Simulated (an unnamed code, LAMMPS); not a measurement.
# Wall time against threads for amorphous Si0.5Ge0.5 (400 atoms)

Density of this cell: 3.86 g/cm³. The cell holds 400 atoms: 200 Si and 200 Ge. Cell: a = 20.543 Å, b = 20.543 Å, c = 20.543 Å, α = 90.0°, β = 90.0°, γ = 90.0°. 400 atoms (200 Si, 200 Ge) placed at random at 3.86 g/cm³, melted at 3500 K for 10 ps at fixed volume with the Tersoff potential (Tersoff, Phys. Rev. B 39, 5566 (1989)). Quenched from 2700 K to 500 K at 50 K/ps and fixed volume, held 5 ps, then minimised at fixed cell.

Calculated with the unnamed code: Kohn-Sham DFT, PBE, PAW (set soft_2), localised support functions (medium); Γ point, gaussian smearing of 0.05 eV. The same input ran on Arm Neoverse N1, host not shared.

| threads | wall time (s) |
| --- | --- |
| 8 | 897.2 |
| 16 | ? |
| 32 | 294.5 |
| 56 | 190.2 |

Task: Fit Amdahl's law to the rows given and interpolate to the withheld row.

Worked fit:

Amdahl's form t = a + b/n is a line in u = 1/n, with a the part that threads don't shorten.

| u = 1/n | v = t (s) |
| --- | --- |
| 0.125 | 897.16 |
| 0.03125 | 294.53 |
| 0.0178571 | 190.21 |

With n = 3: mean u = 0.0580357, mean v = 460.633, Σ(u − ū)² = 0.0068160, Σ(u − ū)(v − v̄) = 44.546. Slope b = 44.546 / 0.0068160 = 6535.5; intercept a = v̄ − b ū = 81.340.

At n = 16, t = a + b/n.

Prediction at 16: 489.8 s. The run gave 470.0 s, so the fit is high by 20 s (4.2 % of the value).

The fit puts 1.2 % of a one-thread run in the serial part. Among the rows given, the largest relative miss of the fit is at 56, by 7.8 s (4.1 %).

Limits: One timing a row.

[Hosts, paths, dates, database ids (printed as entryN), source tags and the programs' standing remarks are cut or masked in the printed files.]
